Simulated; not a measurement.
## Charge state −2 of V_F-V_Mg in MgF2 (P4_2/mnm)

One charge state (−2) of a complex in MgF2 (P4_2/mnm), run in a cell of 72 host atoms with 1 F and 1 Mg taken out.

Program: an electronic-structure code. Level of theory: plane-wave PAW DFT, PBEsol; relaxation and single points of a defect supercell at fixed charge in a uniform background. Results are calculated unless marked as measured.

## 1. Starting point

The cell holds 70 atoms: 23 Mg and 47 F. Cell: a = 9.279 Å, b = 9.279 Å, c = 9.191 Å, α = 90.0°, β = 90.0°, γ = 90.0°. It derives from MgF2 (space group P4_2/mnm). Nearest the centre at fractional (0.326, 0.674, 0.500): F31 at 2.24 Å, F26 at 2.24 Å, F27 at 2.24 Å, F33 at 2.24 Å, Mg60 at 2.75 Å, Mg66 at 2.75 Å, F28 at 2.99 Å, F32 at 3.22 Å. The cell carries charge −2.

As a file:

```xyz
70
Lattice="9.2787 0.0000 0.0000 0.0000 9.2787 0.0000 0.0000 0.0000 9.1909" Properties=species:S:1:pos:R:3 pbc="T T T"
Mg    2.3197    2.3197    1.5318
Mg    0.0000    0.0000    0.0000
F     3.2315    3.2315    0.0000
F     3.7276    0.9118    1.5318
F     1.4079    1.4079    0.0000
F     0.9118    3.7276    1.5318
Mg    2.3197    2.3197    4.5955
Mg    0.0000    0.0000    3.0636
F     3.2315    3.2315    3.0636
F     3.7276    0.9118    4.5955
F     1.4079    1.4079    3.0636
F     0.9118    3.7276    4.5955
Mg    2.3197    2.3197    7.6591
Mg    0.0000    0.0000    6.1273
F     3.2315    3.2315    6.1273
F     3.7276    0.9118    7.6591
F     1.4079    1.4079    6.1273
F     0.9118    3.7276    7.6591
Mg    2.3197    6.9591    1.5318
Mg    0.0000    4.6394    0.0000
F     3.2315    7.8709    0.0000
F     3.7276    5.5512    1.5318
F     1.4079    6.0472    0.0000
F     0.9118    8.3669    1.5318
Mg    0.0000    4.6394    3.0636
F     3.2315    7.8709    3.0636
F     1.4079    6.0472    3.0636
F     0.9118    8.3669    4.5955
Mg    2.3197    6.9591    7.6591
Mg    0.0000    4.6394    6.1273
F     3.2315    7.8709    6.1273
F     3.7276    5.5512    7.6591
F     1.4079    6.0472    6.1273
F     0.9118    8.3669    7.6591
Mg    6.9591    2.3197    1.5318
Mg    4.6394    0.0000    0.0000
F     7.8709    3.2315    0.0000
F     8.3669    0.9118    1.5318
F     6.0472    1.4079    0.0000
F     5.5512    3.7276    1.5318
Mg    6.9591    2.3197    4.5955
Mg    4.6394    0.0000    3.0636
F     7.8709    3.2315    3.0636
F     8.3669    0.9118    4.5955
F     6.0472    1.4079    3.0636
F     5.5512    3.7276    4.5955
Mg    6.9591    2.3197    7.6591
Mg    4.6394    0.0000    6.1273
F     7.8709    3.2315    6.1273
F     8.3669    0.9118    7.6591
F     6.0472    1.4079    6.1273
F     5.5512    3.7276    7.6591
Mg    6.9591    6.9591    1.5318
Mg    4.6394    4.6394    0.0000
F     7.8709    7.8709    0.0000
F     8.3669    5.5512    1.5318
F     6.0472    6.0472    0.0000
F     5.5512    8.3669    1.5318
Mg    6.9591    6.9591    4.5955
Mg    4.6394    4.6394    3.0636
F     7.8709    7.8709    3.0636
F     8.3669    5.5512    4.5955
F     6.0472    6.0472    3.0636
F     5.5512    8.3669    4.5955
Mg    6.9591    6.9591    7.6591
Mg    4.6394    4.6394    6.1273
F     7.8709    7.8709    6.1273
F     8.3669    5.5512    7.6591
F     6.0472    6.0472    6.1273
F     5.5512    8.3669    7.6591
```

Screening for the image-charge correction: ε∞ = (2.03, 2.03, 2.06), ε0 = (5.73, 5.73, 4.84), from a response run on this crystal (DFPT, PBEsol) at that run's own cell.

The cell's shortest repeat is 9.2 Å.

The run is spin-polarised, with the moment locked to 1 μB.

## 2. Geometry, PBEsol

Random displacements of about 0.05 Å break the site symmetry at the start, so that the relaxation can reach a distorted minimum if there is one. Forces are taken at one point at (¼, ¼, ¼). The cell holds 2 electrons more than the neutral one, with a uniform background that keeps it neutral on the whole. The electron count is odd, so at least one spin is unpaired; this run locks the moment at 1 μB.

qm2_M1.relax/input.yaml

```yaml
crystal:
  lattice:
    - [4.63936861, 0.0, 0.0]
    - [0.0, 4.63936861, 0.0]
    - [0.0, 0.0, 3.06364118]
  atoms:
    - { symbol: Mg, position: [0.5, 0.5, 0.5] }
    - { symbol: Mg, position: [0.0, 0.0, 0.0] }
    - { symbol: F, position: [0.69653738, 0.69653738, 0.0] }
    - { symbol: F, position: [0.80346262, 0.19653738, 0.5] }
    - { symbol: F, position: [0.30346262, 0.30346262, 0.0] }
    - { symbol: F, position: [0.19653738, 0.80346262, 0.5] }
  supercell: [2, 2, 3]
  defects: [{ vacancy: 27 }, { vacancy: 24 }]
total_charge: -2
basis:
  ecutwfc: 420
  xc_grid: 2
hamiltonian:
  xc: pbesol
  pseudopotentials: { kind: paw, paw: { folder: soft_1 }, xc_functional: pbe }
kpoints:
  mp_grid: { grid: [1, 1, 1], shift: [0.25, 0.25, 0.25] }
magnetization:
  spin_polarized: true
  initial_magnetization: 1
  spin_locking: { lock_magnetization: hard }
scf:
  occupations: { method: fixed }
  max_iter: 100
output:
  forces: true
  charged_corrections:
    epsilon: [2.03, 2.03, 2.06]
    static_epsilon: [5.73, 5.73, 4.84]
    defect_position: [0.325866, 0.674134, 0.5]
relax:
  f_tol: 0.02
  max_steps: 80
  random_displacement: { amplitude: 0.05, seed: 3137 }
checkpoint:
  write: "../qm2_M1.relax.run"
  compress: false
  write_wavefunctions: true
  write_every: 100000
```

Launch:

```sh
$ dft run input.yaml --threads 8 --pin off --max-ram 15073MiB --backend cpu --events-out ev --progress --plain --runs-dir out
```

Numbers of over 12 decimals in the logs are rounded to 6 here.

Log:

```text
[... repeated set-up lines and file paths are left out, and long positions are rounded to six places ...]
Engine: dft, aarch64-unknown-linux-gnu
Pseudopotentials: kind: paw
Pseudopotential: Mg, paw, valence charge 10, recommended cutoff 420 eV (normal), soft_1/Mg.paw
Pseudopotential: F, paw, valence charge 7, recommended cutoff 420 eV (normal), soft_1/F.paw
Functional definition: PBEsol
  exchange = pbesol_x
  correlation = pbesol_c
Crystal: 70 atoms, lattice volume = 791.292 Å³
Basis set: ecut = 420 eV, 15483 PW (Γ), exchange–correlation on 128×128×128 points (8 copies of the dense FFT grid, shifted against one another)
Bands: 351, of which v1, the nominal top of the filled ones, is band 281 counted from 1 (280 counted from 0)
Symmetry: 1 space group operations
k-points: 1
Non-local potential: Mg, projectors of the file, l = 0: 3, l = 1: 2, l = 2: 1
Non-local potential: F, projectors of the file, l = 0: 2, l = 1: 2, l = 2: 1
PAW form: soft (Blöchl's): semilocal exchange-correlation on the pseudo side does not see the compensation charge
PAW frozen core: Mg, regenerated for the run's functional, and the local potential with it (the file was generated under x = pbe(κ = 0.804, μ = 0.219515), c = pbe(β = 0.066725))
PAW frozen core: F, regenerated for the run's functional, and the local potential with it (the file was generated under x = pbe(κ = 0.804, μ = 0.219515), c = pbe(β = 0.066725))
PAW one-centre angular grid: Mg, 110 points (default); XC on 64 Gauss nodes
PAW one-centre angular grid: F, 110 points (default); XC on 64 Gauss nodes
Initial density: superposition of atomic densities (chi_scale 0.1, normalization cell, long waves kept (reshape's long-wave potential 0.50 eV rms))
Starting moments: Σ|m| = 1 μB on 70 of 70 sites
Initial wavefunctions: pseudopotential atomic-orbital guess
Functional: x = pbesol(κ = 0.804, μ = 0.123457), c = pbesol(β = 0.046)
SCF iter   1: F=—  HF=-81719.062801 eV  |F-HF|=—  |Δ(HF+E_count)|=         —  Δρ=5.83e-2 (↑5.76e-2 ↓5.83e-2)  dr2=7.10e1  dr2_m=9.27e-2  M=1.000 μB ∫|m|=1.019 μB  β_m=0.30  ethr=3.10e-3  ⟨swp⟩=4.0  Hψ=2094  notcnv=0  defer=134
preconditioner: auto → Resta (q_TF=auto, 2.576 Å⁻¹)  ε∞=3.0  [insulator: Δε(μ)=1.558 eV  Ē_g=18.010 eV  n_scr=250 (ndim 8)  ℏωp=25.6 eV  f_vac=0.020  ε∞_Penn≈3.0]
spin=Collinear: Resta preconditioning applied to the charge; magnetization (m = ρ↑ − ρ↓) channel mixes plain (no charge-response kernel on spin).
SCF iter   2: F=—  HF=-81702.473818 eV  |F-HF|=—  |Δ(HF+E_count)|=    1.66e1  Δρ=3.25e-2 (↑3.16e-2 ↓3.25e-2)  dr2=2.56e1  dr2_m=4.66e-2  M=1.000 μB ∫|m|=1.015 μB  β_m=0.47  ethr=3.10e-3  ⟨swp⟩=2.0  Hψ=1273  notcnv=0  defer=132
SCF iter   3: F=—  HF=-81695.913097 eV  |F-HF|=—  |Δ(HF+E_count)|=    6.56e0  Δρ=1.04e-2 (↑9.97e-3 ↓1.04e-2)  dr2=3.74e0  dr2_m=3.94e-3  M=1.000 μB ∫|m|=1.024 μB  β_m=0.63  ethr=3.10e-3  ⟨swp⟩=3.0  Hψ=1190  notcnv=0  defer=134
SCF iter   4: F=—  HF=-81695.097063 eV  |F-HF|=—  |Δ(HF+E_count)|=   8.16e-1  Δρ=2.23e-3 (↑2.14e-3 ↓2.23e-3)  dr2=1.67e-1  dr2_m=6.34e-4  M=1.000 μB ∫|m|=1.018 μB  β_m=0.70  ethr=6.66e-4  ⟨swp⟩=2.5  Hψ=1041  notcnv=0  defer=134
SCF iter   5: F=—  HF=-81695.109416 eV  |F-HF|=—  |Δ(HF+E_count)|=   1.24e-2  Δρ=1.05e-3 (↑1.05e-3 ↓1.03e-3)  dr2=2.13e-2  dr2_m=1.29e-4  M=1.000 μB ∫|m|=1.018 μB  β_m=0.74  ethr=2.97e-5  ⟨swp⟩=3.5  Hψ=1119  notcnv=0  defer=137
SCF iter   6: F=—  HF=-81695.114923 eV  |F-HF|=—  |Δ(HF+E_count)|=   5.51e-3  Δρ=4.85e-4 (↑4.85e-4 ↓4.74e-4)  dr2=4.62e-3  dr2_m=3.85e-6  M=1.000 μB ∫|m|=1.019 μB  β_m=0.73  ethr=3.80e-6  ⟨swp⟩=2.5  Hψ=1052  notcnv=0  defer=137
SCF iter   7: F=—  HF=-81695.118266 eV  |F-HF|=—  |Δ(HF+E_count)|=   3.34e-3  Δρ=7.51e-5 (↑7.51e-5 ↓7.29e-5)  dr2=1.34e-4  dr2_m=3.81e-6  M=1.000 μB ∫|m|=1.019 μB  β_m=0.87  ethr=8.23e-7  ⟨swp⟩=2.0  Hψ=883  notcnv=0  defer=137
SCF iter   8: F=—  HF=-81695.118481 eV  |F-HF|=—  |Δ(HF+E_count)|=   2.15e-4  Δρ=4.18e-5 (↑4.18e-5 ↓4.12e-5)  dr2=3.31e-5  dr2_m=7.60e-8  M=1.000 μB ∫|m|=1.019 μB  β_m=0.79  ethr=2.38e-8  ⟨swp⟩=2.0  Hψ=1100  notcnv=0  defer=137
SCF iter   9: F=-81695.118483 eV  HF=-81695.118485 eV  |F-HF|=1.70e-6  |Δ(HF+E_count)|=   3.95e-6  Δρ=1.41e-5 (↑1.34e-5 ↓1.41e-5)  dr2=3.71e-6  dr2_m=3.62e-8  M=1.000 μB ∫|m|=1.019 μB  ethr=1.78e-9  ⟨swp⟩=4.0  Hψ=2074  notcnv=0
SCF 1 converged in 9 iterations: F = -81695.118483 eV  dr2 = 3.71e-6
  greatest PAW one-centre occupation: 1.000 electrons in one spin orbital (limit 2), on the Mg atom at site 40 (counted from 0), in its partial waves of l = 0
relax step   1: F+E_penalty+E_count = -81695.11848346 eV  Δ(F+E_penalty+E_count) = +0.000e0 eV  max|allowed force component| = 1.646e0 eV/Å  Δτ_max = 0.0000 Å  (9 SCF iters, dr2 threshold 1.00e-5 eV, accepted)
[... the SCF cycles and remarks between the steps are left out from here to the last step ...]
relax step   2: F+E_penalty+E_count = -81696.42402295 eV  Δ(F+E_penalty+E_count) = -1.306e0 eV  max|allowed force component| = 1.276e0 eV/Å  Δτ_max = 0.1359 Å  (6 SCF iters, dr2 threshold 1.00e-4 eV, accepted)
relax step   3: F+E_penalty+E_count = -81697.15549436 eV  Δ(F+E_penalty+E_count) = -7.315e-1 eV  max|allowed force component| = 2.291e-1 eV/Å  Δτ_max = 0.1758 Å  (6 SCF iters, dr2 threshold 1.00e-4 eV, accepted)
relax step   4: F+E_penalty+E_count = -81697.20565549 eV  Δ(F+E_penalty+E_count) = -5.016e-2 eV  max|allowed force component| = 2.526e-2 eV/Å  Δτ_max = 0.0597 Å  (6 SCF iters, dr2 threshold 3.28e-6 eV, accepted)
SCF iter   1: F=—  HF=-81697.205274 eV  |F-HF|=—  |Δ(HF+E_count)|=         —  Δρ=3.86e-4 (↑3.78e-4 ↓3.86e-4)  dr2=1.87e-3  dr2_m=3.89e-6  M=1.000 μB ∫|m|=1.013 μB  β_m=0.30  ethr=3.57e-6  ⟨swp⟩=5.0  Hψ=1384  notcnv=0  defer=137
SCF iter   2: F=—  HF=-81697.205112 eV  |F-HF|=—  |Δ(HF+E_count)|=   1.63e-4  Δρ=2.73e-4 (↑2.67e-4 ↓2.73e-4)  dr2=9.49e-4  dr2_m=1.99e-6  M=1.000 μB ∫|m|=1.013 μB  β_m=0.65  ethr=3.33e-7  ⟨swp⟩=1.0  Hψ=750  notcnv=0  defer=137
SCF iter   3: F=—  HF=-81697.204997 eV  |F-HF|=—  |Δ(HF+E_count)|=   1.14e-4  Δρ=2.23e-5 (↑2.22e-5 ↓2.23e-5)  dr2=8.54e-6  dr2_m=1.33e-8  M=1.000 μB ∫|m|=1.013 μB  β_m=0.67  ethr=1.69e-7  ⟨swp⟩=2.0  Hψ=1075  notcnv=0  defer=134
SCF iter   4: F=—  HF=-81697.206813 eV  |F-HF|=—  |Δ(HF+E_count)|=   1.82e-3  Δρ=1.04e-5 (↑1.04e-5 ↓1.04e-5)  dr2=1.78e-6  dr2_m=2.27e-9  M=1.000 μB ∫|m|=1.013 μB  β_m=0.70  ethr=1.52e-9  ⟨swp⟩=2.0  Hψ=1068  notcnv=0  defer=132
SCF iter   5: F=—  HF=-81697.206813 eV  |F-HF|=—  |Δ(HF+E_count)|=   3.45e-7  Δρ=3.52e-6 (↑3.52e-6 ↓3.51e-6)  dr2=2.66e-7  dr2_m=2.28e-10  M=1.000 μB ∫|m|=1.013 μB  β_m=0.78  ethr=3.17e-10  ⟨swp⟩=2.0  Hψ=928  notcnv=0  defer=132
SCF iter   6: F=-81697.206813 eV  HF=-81697.206813 eV  |F-HF|=8.44e-10  |Δ(HF+E_count)|=   1.05e-7  Δρ=1.30e-6 (↑1.28e-6 ↓1.30e-6)  dr2=3.88e-8  dr2_m=1.93e-11  M=1.000 μB ∫|m|=1.013 μB  ethr=1.78e-11  ⟨swp⟩=3.5  Hψ=1833  notcnv=0
SCF 5 converged in 6 iterations: F = -81697.206813 eV  dr2 = 3.88e-8
relax step   5: F+E_penalty+E_count = -81697.20681314 eV  Δ(F+E_penalty+E_count) = -1.158e-3 eV  max|allowed force component| = 4.612e-3 eV/Å  Δτ_max = 0.0061 Å  (6 SCF iters, accepted)
NSCF: frozen V_eff on 1 k-points
the band table was solved once a step of the walk had ended and its energy, with any forces and stress, was formed, with the checks that follow a solve (2929 applications of the Hamiltonian). They found nothing against the state; [...]
SCF converged after 6 iterations
Stability checked in part: among states of this total moment the steps that led to this state did not find it unstable. No probe was made; neither looks for a lower state of another moment (fixed_total_moment; see scf.lower_state_search)
Magnetization: 1.0000 μB (281.0000 up, 280.0000 down)
Absolute magnetization: 1.0116 μB (∫|ρ↑−ρ↓|, with the PAW one-centre terms)
Spin contamination: 0.0008 ħ² per cell (⟨S²⟩ above its minimum at these occupations)
Per-site moments (μB) at R_I (Å): [(0.000684254, 0.815457), (5.948325709528854e-5, 0.811636), (0.000559587, 0.823479), [... 67 left out ...]
Free energy (F): -81697.206813 eV
Harris-Foulkes:  -81697.206813 eV  (|F-HF|=8.44e-10)
Internal energy: -81697.206813 eV  (E = F + TS)
E sigma→0 (E₀):  -81697.206813 eV
Fermi energy:    7.727890 (↑ 7.727890, ↓ 2.510452) eV
--- Per-component energies (eV) ---
  E_band       = -9716.893762
  E_kinetic    = 10999.146135
  E_local      = -66683.239429  (includes V_loc(G=0)·N_el)
  E_nonlocal   = 8610.567815
  E_hartree    = 23600.523053
  E_xc         = -4219.456832
  E_vxc        = -5450.245150  (∫ρ·V_xc dr)
  E_paw        = -15986.525855  (= ΣΔE_a)
  E_vpaw       = -4394.204559  (= ΣTr[D̂ρ^β])
  E_aug_tail   = 0.029683  (compensation charges beyond the density's cutoff)
  E_ewald      = -38021.600021
  E_core_change = 3.348639  (= ΣΔE_core)
  E_smearing   = -0.000000  (= −TS)
  E_closure    = 0.000000  (closes the sum)
  E_deformation_potential = -24.822998  (in the stress; not in F)
  Σ components = -81697.206813   (vs F -81697.206813, Δ=0.00e0)
--- Forces (eV/Å), atoms counted from 1 ---
  atom   1  Mg     0.00039587    -0.00145754     0.00146938
  atom   2  Mg     0.00034393    -0.00030104    -0.00015968
  [... 16 atoms left out ...]
  atom  19  Mg    -0.00126866     0.00145613     0.00148780
  [... 2 atoms left out ...]
  atom  22  F      0.00025857     0.00005975    -0.00098553
  [... 3 atoms left out ...]
  atom  26  F      0.00160676     0.00015245     0.00386780
  atom  27  F      0.00119791    -0.00127049     0.00386577
  atom  28  F      0.00267571    -0.00357488    -0.00016944
  [... 2 atoms left out ...]
  atom  31  F      0.00089179    -0.00135970    -0.00461182
  atom  32  F      0.00087037    -0.00048797     0.00168148
  atom  33  F      0.00075978    -0.00123946    -0.00439878
  [... 26 atoms left out ...]
  atom  60  Mg    -0.00155508     0.00120337     0.00233125
  [... 5 atoms left out ...]
  atom  66  Mg    -0.00127280     0.00134486    -0.00218106
  [... 4 atoms left out ...]
  max |Σ_I F_I| component: 9.12e-5 eV/Å
--- Charged-cell corrections in eV (Makov–Payne, q = -2.000 e, ε = [5.730, 5.730, 4.840]) ---
  F (periodic)     = -81697.206813  (uncorrected; the corrections below are reported, never added to it)
  E_corr1          = +1.627891  (monopole, q²α_M/2ε̄L, of the cell on which ε is isotropic)
  F Makov-Payne    = -81695.578922  (F + E_corr1; no measured alignment; for a localised charge, not one spread in a band: unchecked)
  no potential alignment in this run, which stands beside a crystal: run the host's input off dft write-host-input, and read the two finished runs by dft place-levels (neither reads a slab, a wire or a sheet, whose cell leaves a vacuum)
--- Band table (eV) ---
  k-point 0 ↑: bands = ["-68.9341", "-68.9330", "-68.8916", "-68.8914", [... 343 left out ...] "17.3593", "17.3977", "17.4441", "17.4976"]
  k-point 0 ↓: bands = ["-68.9339", "-68.9328", "-68.8907", "-68.8905", [... 343 left out ...] "17.3801", "17.4220", "17.4744", "17.5140"]
--- Relaxed structure (5 steps of the walk, 5 accepted, 0 SCFs on fresh bases) ---
  F+E_penalty+E_count = -81697.20681314 eV   max|allowed force component| = 4.612e-3 eV/Å
  atoms:
    - { symbol: Mg, position: [0.249909, 0.249770, 0.166957] }
    - { symbol: Mg, position: [0.000510, -0.000102, 0.000831] }
    [... 16 atoms left out ...]
    - { symbol: Mg, position: [0.250421, 0.749959, 0.174998] }
    [... 2 atoms left out ...]
    - { symbol: F, position: [0.403888, 0.596439, 0.163199] }
    [... 3 atoms left out ...]
    - { symbol: F, position: [0.360809, 0.855370, 0.311674] }
    - { symbol: F, position: [0.144824, 0.639718, 0.311639] }
    - { symbol: F, position: [0.091883, 0.908667, 0.500830] }
    [... 2 atoms left out ...]
    - { symbol: F, position: [0.360725, 0.855526, 0.690051] }
    - { symbol: F, position: [0.403888, 0.596461, 0.838397] }
    - { symbol: F, position: [0.144892, 0.639667, 0.689999] }
    [... 26 atoms left out ...]
    - { symbol: Mg, position: [0.493575, 0.506826, 0.337858] }
    [... 5 atoms left out ...]
    - { symbol: Mg, position: [0.493577, 0.506840, 0.663741] }
    [... 4 atoms left out ...]
```

It took 63 s on 8 threads of Arm Neoverse V2, shared host; peak memory 3.1 GiB; 7.7 min of CPU time.

Step by step:

```csv
step,energy less that of the first step (eV),largest force component (eV/Å)
1,0.0000,1.6464
2,-1.3055,1.2755
3,-2.0370,0.2291
4,-2.0872,0.0253
5,-2.0883,0.0046
```

The atoms that moved most (Å, from the sites as typed, ahead of the random displacement, the mean shift of all atoms taken out):

```
atom      dx      dy      dz  length
 F31   0.113   0.066   0.207   0.245
 F33  -0.066  -0.113   0.207   0.245
 F27  -0.067  -0.112  -0.207   0.245
 F26   0.114   0.065  -0.207   0.245
 F58   0.085   0.061  -0.035   0.110
 F70   0.085   0.061   0.035   0.110
 F18  -0.061  -0.084   0.035   0.110
  F6  -0.061  -0.084  -0.035   0.110
```

The largest force component ends at 0.0046 eV/Å, within the tolerance of 0.02 eV/Å. The energy fell by 2.09 eV, counted from the randomly displaced start.

Neighbours of the ideal centre at the end:

```
atom  distance (Å)
 F27         2.433
 F26         2.435
 F33         2.444
 F31         2.447
Mg60         2.656
Mg66         2.664
 F28         3.074
Mg19         3.148
Mg29         3.162
```

(Continued in part 2 of 2.)

[Logs are printed without paths, hosts, clocks, repeated set-up lines and the standing remarks that a program may print on its own settings, such as how far it seeks lower states.]

[Hosts, paths, dates, database ids (printed as entryN), source tags and the programs' standing remarks are cut or masked in the printed files.]

[A defect's name tells the site on which it was built; relaxed atoms can leave that site.]

[For some hosts the program warned that the k-mesh of the response run may be too coarse for force constants and the static dielectric constant; such warnings are not shown here.]
